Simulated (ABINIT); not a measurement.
Planning a run of ABINIT 10.8.3.22 (patched build) on LiHF2 (R-3m). The input:

```
acell 3*1.0 Angstrom
rprim 
  1.466983587415 0.846963369091 4.366688724100
  -1.466983587415 0.846963369091 4.366688724100
  0.000000000000 -1.693926738182 4.366688724100
ntypat 3
znucl 3 1 9
natom 4
typat 1 2 3 3
xred 
  0.000000000000 0.000000000000 0.000000000000
  0.500000000000 0.500000000000 0.500000000000
  0.413301880000 0.413301880000 0.413301880000
  0.586698120000 0.586698120000 0.586698120000
pp_dirpath "pseudos"
pseudos "Li.upf, H.upf, F.upf"
ecut 36
ngkpt 4 4 4
nshiftk 1
shiftk 0 0 0
kptopt 1
chksymbreak 0
istwfk *1
occopt 1
irdwfk 1
optdriver 3
nband 19
ecuteps 3.2
inclvkb 2
awtr 1
symchi 1
indata_prefix "in"
outdata_prefix "out"
tmpdata_prefix "tmp"
```

```sh
abinit run.abi > log
```

**Question.** Estimate wall time and host memory on 1 MPI rank of Arm Neoverse V1, shared host.

It took 21 s; on shared hardware allow 10 s to 41 s. Peak host memory was 0.28 GiB.

[Paths, hosts, dates, memory and timing lines, banners, echoed tables and standing remarks are left out of the program output.]

[Logs are printed without paths, hosts, clocks, repeated set-up lines and the standing remarks that a program may print on its own settings, such as how far it seeks lower states.]

[Runs of the session that timed out or met a known fault of the program may be left out.]

[Hosts, paths, dates, database ids (printed as entryN), source tags and the programs' standing remarks are cut or masked in the printed files.]

[G0W0 gaps are taken among the corrected bands and points alone; a level outside them can change the order at an edge.]

[Where the unnamed code stands beside ABINIT at settings called matched, ABINIT's density can come from a denser mesh and the files from another edition; pairs whose starting gaps differed by over 0.03 eV were left out, so agreement reads better than it is.]
